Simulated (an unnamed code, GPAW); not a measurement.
# Angle-resolved view of the (111) face of Si2Ni (9-atom slab), part 2 of 2

How far below the vacuum do the levels of the (111) face of Si2Ni (9-atom slab) lie, and where along the normal do they sit?

The unnamed code and GPAW 26.7.0; DFT, PBE, plane-wave PAW, default files, scalar-relativistic.

So far. Step 2 (The crystal that the slab is cut from): At this lattice the functional leaves a pressure of 3.1 GPa, which widens the bands against the functional's own equilibrium. The starting moments died away, so the state found is non-magnetic.

## (4) Layer-resolved bands, DOS and potential (continued)

The intensity has structure finer than the step of the table below, so its rows give means over 0.5 eV, whole bins alone (the curve runs from -15.3 to 1.43 eV). Peaks (eV: height): Si K-beta -4.88: 100.0, -1.48: 82.0; Si K-beta, E along x -4.88: 108, -1.77: 83.8; Si K-beta, E along y -4.88: 108, -1.77: 83.8; Si K-beta, E along z -8.18: 34.6, -4.97: 85.6, -1.27: 88.2; Si L2,3 -9.38: 72.4, -8.18: 99.4, -1.27: 26.5.

Shapes are the site's partial DOS without matrix elements, which overweights lines from ligand s bands. The intensity by emission energy less the core level's binding energy, zero at the Fermi level; means over each step; values in % of the unpolarised maximum:

```
emission energy less the core level's binding energy (eV)  Si K-beta  Si K-beta, E along x  Si K-beta, E along y  Si K-beta, E along z  Si L2,3  Ni L-alpha
                                                    -15.0      0.713                 0.719                 0.719                 0.698   0.0421       0.162
                                                    -14.5      0.901                 0.899                 0.899                 0.901   0.0640       0.179
                                                    -14.0       1.30                  1.26                  1.26                  1.39    0.641       0.199
                                                    -13.5       2.43                  2.28                  2.28                  2.72     7.83       0.225
                                                    -13.0       4.53                  4.44                  4.44                  4.70     16.6       0.260
                                                    -12.5       7.52                  7.29                  7.29                  7.99     24.5       0.314
                                                    -12.0       10.7                  10.6                  10.6                  11.1     33.0       0.390
                                                    -11.5       13.4                  13.8                  13.8                  12.7     35.6       0.501
                                                    -11.0       16.9                  16.9                  16.9                  16.9     46.1       0.694
                                                    -10.5       19.6                  19.5                  19.5                  19.7     55.9       0.925
                                                    -10.0       20.5                  21.3                  21.3                  18.9     60.4        1.13
                                                     -9.5       22.0                  24.1                  24.1                  17.8     67.4        1.43
                                                     -9.0       23.5                  26.0                  26.0                  18.3     63.0        1.92
                                                     -8.5       28.2                  28.3                  28.3                  28.1     69.7        2.93
                                                     -8.0       31.1                  31.1                  31.1                  31.1     87.4        4.13
                                                     -7.5       26.6                  29.0                  29.0                  21.9     53.2        4.80
                                                     -7.0       32.3                  33.2                  33.2                  30.6     39.8        5.79
                                                     -6.5       45.1                  43.6                  43.6                  48.1     38.4        7.45
                                                     -6.0       53.0                  53.4                  53.4                  52.2     19.3        9.89
                                                     -5.5       72.6                  75.0                  75.0                  67.7     15.3        17.2
                                                     -5.0       96.3                   103                   103                  83.7     17.6        30.6
                                                     -4.5       88.5                  95.7                  95.7                  74.2     13.7        40.1
                                                     -4.0       70.3                  70.6                  70.6                  69.7     15.7        56.5
                                                     -3.5       64.8                  60.9                  60.9                  72.6     16.8        88.7
                                                     -3.0       57.8                  57.8                  57.8                  57.8     15.7        92.2
                                                     -2.5       63.1                  68.5                  68.5                  52.4     16.6        57.5
                                                     -2.0       74.2                  80.9                  80.9                  60.8     16.7        33.0
                                                     -1.5       80.6                  80.2                  80.2                  81.0     23.1        21.6
                                                     -1.0       62.5                  59.5                  59.5                  68.2     16.6        13.1
                                                     -0.5       36.1                  36.1                  36.1                  34.2     8.25        7.21
                                                      0.0       20.7                  18.3                  18.3                  21.4     7.68        4.43
                                                      0.5       8.26                  7.14                  7.14                  8.61    0.820        2.27
                                                      1.0       3.99                  3.75                  3.75                  4.00   0.0427        1.39
```

Table of broadened DOS, unweighted empty DOS by E, zero at the Fermi level; read off at these points:

```csv
E (eV),"broadened DOS, unweighted empty DOS (states/eV/cell)"
-0.93,7.3e-4
-0.82,0.00302
-0.72,0.0108
-0.62,0.0338
-0.53,0.0922
-0.42,0.220
-0.33,0.461
-0.23,0.853
-0.12,1.40
-0.03,2.05
0.07,2.70
0.17,3.25
0.28,3.64
0.38,3.85
0.47,3.92
0.57,3.91
0.68,3.86
0.78,3.79
0.88,3.70
0.97,3.61
1.07,3.53
1.18,3.45
1.27,3.38
1.38,3.30
1.48,3.20
1.57,3.11
1.68,3.03
1.77,3.02
```

Recipe: projected DOS times atomic cross section and asymmetry factor (linear light, 10° from the polarisation), occupied states only, Fermi edge at 300 K, a Lorentzian width of 0.05 eV growing by 0 eV per eV of binding energy, and a resolution of 0.6 eV. Each atom is damped by exp[−depth/(λ cos θ)], θ = 0° from the normal, λ from the universal curve. Curves are cut 10 eV under the photon energy, above any shell that the free atom's threshold puts out of reach, or at the lower edge of the window: 11.2 eV at 21.2 eV, 15.3 eV at 40.8 eV, 15.3 eV at 100 eV, 15.3 eV at 1486.7 eV and 15.3 eV at 5950 eV. A star in tables and legends marks shells that hold the states left over by the projection (2.0 % of the filled ones), a stand-in for orbitals that the files don't project on. Matrix elements of the solid and inelastic losses aren't modelled, nor non-dipole terms, which matter above 3 keV.

Share of each shell in the spectrum's area (%), by photon energy:

| shell | 21.2 eV | 40.8 eV | 100 eV | 1486.7 eV | 5950 eV |
| --- | --- | --- | --- | --- | --- |
| Si 3s | 13.6 | 12.3 | 4.5 | 24.4 | 62.1 |
| Si 3p | 20.3 | 10.4 | 7.0 | 5.4 | 2.7 |
| Ni 4s | 0.7 | 0.7 | 0.3 | 3.6 | 15.9 |
| Ni 4p* | 1.6 | 0.1 | 0.0 | 0.5 | 0.7 |
| Ni 3d | 63.8 | 76.6 | 88.1 | 66.1 | 18.7 |

Cross sections used, in Mb an electron:

```csv
shell,21.2 eV,40.8 eV,100 eV,1486.7 eV,5950 eV
Si 3s,0.13,0.19,0.076,5.3e-4,1.6e-5
Si 3p,0.15,0.14,0.070,8.8e-5,7.5e-7
Ni 4s,0.034,0.053,0.026,3.6e-4,1.9e-5
Ni 4p*,0.100,0.012,0.0057,9.0e-5,1.8e-6
Ni 3d,0.56,1.1,0.81,6.8e-4,3.0e-6
```

Regions along c: top from 12.0 to 18.2 Å, middle from 8.8 to 12.0 Å.

States with weight above 0.08 nearest the zero at K of the zone, within the window kept, -8.0 to 2.7 eV (levels that the program groups as degenerate share a row):

| E (eV) | weight, total | weight, top | weight, middle | spin |
| --- | --- | --- | --- | --- |
| -1.99 | 1.00 | 0.40 | 0.19 | down |
| -1.99 | 1.00 | 0.40 | 0.19 | up |
| -1.13 | 2.00 | 0.71 | 0.58 | down |
| -1.13 | 2.00 | 0.71 | 0.58 | up |
| -0.33 | 2.00 | 0.94 | 0.11 | down |
| -0.33 | 2.00 | 0.94 | 0.11 | up |
| 1.52 | 1.00 | 0.33 | 0.34 | down |
| 1.52 | 1.00 | 0.33 | 0.34 | up |
| 2.26 | 2.00 | 0.56 | 0.87 | down |
| 2.26 | 2.00 | 0.56 | 0.87 | up |

The largest force component on a free atom is 0.009 eV/Å, so the atoms are at rest for these settings too. The starting moments died away, so the state found is non-magnetic. At the Fermi level the DOS is 3.54 states/eV a cell, and on the broadened curves Si 3p holds 49 % of the total there.

## (5) GPAW: core holes

This step: DFT, PBE, PAW datasets of GPAW, plane waves, scalar-relativistic (GPAW 26.7.0).

System of this step: Si2Ni. The cell holds 36 atoms: 24 Si and 12 Ni. Cell: a = 7.645 Å, b = 7.645 Å, c = 20.803 Å, α = 90.0°, β = 90.0°, γ = 60.0°. It derives from Si2Ni. How the cell was made: stoichiometric; both faces alike. Regions: L1, 4 atoms (4 Si); L2, 4 atoms (4 Ni); L3, 4 atoms (4 Si); mid, 12 atoms (8 Si and 4 Ni); rest, 12 atoms (8 Si and 4 Ni). Vacuum lies along c.

Core holes in GPAW use datasets generated with one core electron removed, a separate route to the same levels.

run.py

```python
import json
import numpy as np
from ase import Atoms
from ase.parallel import paropen
from gpaw import GPAW, PW, FermiDirac, Mixer, MixerDif, setup_paths

setup_paths.insert(0, '.')
atoms = Atoms(['Si', 'Si', 'Si', 'Si', 'Ni', 'Ni', 'Ni', 'Ni', 'Si', 'Si', 'Si', 'Si', 'Si', 'Si', 'Si', 'Si', 'Ni', 'Ni', 'Ni', 'Ni', 'Si', 'Si', 'Si', 'Si', 'Si', 'Si', 'Si', 'Si', 'Ni', 'Ni', 'Ni', 'Ni', 'Si', 'Si', 'Si', 'Si'],
              cell=[[7.645239, 0.0, 0.0], [3.822619, 6.620971, 0.0], [0.0, 0.0, 20.802889]],
              scaled_positions=[[0.333333, 0.333333, 0.683806], [0.333333, 0.833333, 0.683806], [0.833333, 0.333333, 0.683806], [0.833333, 0.833333, 0.683806], [0.0, 0.5, 0.649321], [0.0, 1.0, 0.649321], [0.5, 0.5, 0.649321], [0.5, 1.0, 0.649321], [0.166667, 0.166667, 0.614449], [0.166667, 0.666667, 0.614449], [0.666667, 0.166667, 0.614449], [0.666667, 0.666667, 0.614449], [0.0, 0.0, 0.537509], [0.0, 0.5, 0.537509], [0.5, 0.0, 0.537509], [0.5, 0.5, 0.537509], [0.166667, 0.166667, 0.5], [0.166667, 0.666667, 0.5], [0.666667, 0.166667, 0.5], [0.666667, 0.666667, 0.5], [0.333333, 0.333333, 0.462491], [0.333333, 0.833333, 0.462491], [0.833333, 0.333333, 0.462491], [0.833333, 0.833333, 0.462491], [0.166667, 0.166667, 0.385551], [0.166667, 0.666667, 0.385551], [0.666667, 0.166667, 0.385551], [0.666667, 0.666667, 0.385551], [0.333333, 0.333333, 0.350679], [0.333333, 0.833333, 0.350679], [0.833333, 0.333333, 0.350679], [0.833333, 0.833333, 0.350679], [0.0, 0.5, 0.316194], [0.0, 1.0, 0.316194], [0.5, 0.5, 0.316194], [0.5, 1.0, 0.316194]],
              pbc=(True, True, True),
              magmoms=[0.0, 0.0, 0.0, 0.0, 1.0, 1.0, 1.0, 1.0, 0.0, 0.0, 0.0, 0.0, 0.0, 0.0, 0.0, 0.0, 1.0, 1.0, 1.0, 1.0, 0.0, 0.0, 0.0, 0.0, 0.0, 0.0, 0.0, 0.0, 1.0, 1.0, 1.0, 1.0, 0.0, 0.0, 0.0, 0.0])
params = dict(mode=PW(420),
              xc='PBE',
              kpts={'size': (6, 6, 1), 'gamma': True},
              occupations=FermiDirac(0.05),
              nbands=-9,
              maxiter=200,
              txt='gs.txt',
              mixer=MixerDif(0.05, 8, 80))
atoms.calc = calc = GPAW(**params)
atoms.get_potential_energy()
ef = calc.get_fermi_level()
nk, ns = len(calc.get_ibz_k_points()), calc.get_number_of_spins()
out = dict(free=atoms.get_potential_energy(force_consistent=True), ef=ef, nel=calc.get_number_of_electrons(), cell=atoms.cell[:], frac=atoms.get_scaled_positions(wrap=False),
           eig=[[calc.get_eigenvalues(k, s) for k in range(nk)] for s in range(ns)], forces=atoms.get_forces(apply_constraint=False), moments=atoms.get_magnetic_moments())
out['v'] = calc.get_electrostatic_potential().mean(axis=(0, 1))
out['site_potential'] = calc.get_atomic_electrostatic_potentials()
e0 = out['free'] + calc.get_reference_energy()
out['levels'] = {}
for i in [0, 4, 8, 16]:
    hole = atoms.copy()
    hole.calc = GPAW(**{**params, 'charge': -1, 'txt': f'hole{i}.txt', 'setups': {**params.get('setups', {}), i: 'hole' + params.get('setups', {}).get(atoms[i].symbol, '')}})
    out['levels'][i] = hole.get_potential_energy(force_consistent=True) + hole.calc.get_reference_energy() - e0
    with paropen('out.json', 'w') as f:
        json.dump(out, f, default=lambda a: a.tolist())
```

On the command line:

```console
gpaw-setup -f PBE Si > setup.log
gpaw-setup -f PBE Ni > setup.log
gpaw-setup -f PBE --core-hole=2p,1.0 --name=hole Si > setup.log
gpaw-setup -f PBE --core-hole=2p,1.0 --name=hole Ni > setup.log
OMP_NUM_THREADS=1 mpirun -n 4 gpaw python run.py > run.log
```

The run was cut off at its time limit.

## (6) Outcome

```
work function                                                                : 4.47 eV
Ni 3d centre of the filled part above −10 eV, from the plotted curve, middle : -3.75 eV
```

The Fermi level of the (111) face of Si2Ni (9-atom slab) lies 4.47 eV below the vacuum. Only the strongest levels a point were stored, too few to count surface states. At 21.2 eV the valence spectrum has its highest listed peaks within 10.8 eV at 3.2 eV (Ni 3d) and 4.8 eV (Ni 3d). At 1486.7 eV the valence spectrum has its highest listed peaks within 13 eV at 3.2 eV (Ni 3d) and 4.7 eV (Ni 3d). The shell named is the one with most of the intensity, cross sections included, not always the one with most states there. In the main run, from 1486.7 eV towards hard X-rays the Si 3s share grows by 38 points, as its cross section falls more slowly with photon energy than those of the shells it gains on. Small or evenly spaced maxima in the DOS and spectra can be ripples of the k-mesh or the slab's few quantum-well levels. The slab's own atoms span 7.6 Å, so bulk bands appear as a few quantum-well levels, and states of the two faces can mix.

[Logs are printed without paths, hosts, clocks, repeated set-up lines and the standing remarks that a program may print on its own settings, such as how far it seeks lower states.]

[Hosts, paths, dates, database ids (printed as entryN), source tags and the programs' standing remarks are cut or masked in the printed files.]

[Maps of the electrostatic potential energy from the unnamed code leave out the sawtooth potential of an applied field or a dipole correction, so their vacuum need not be flat; work functions include it.]
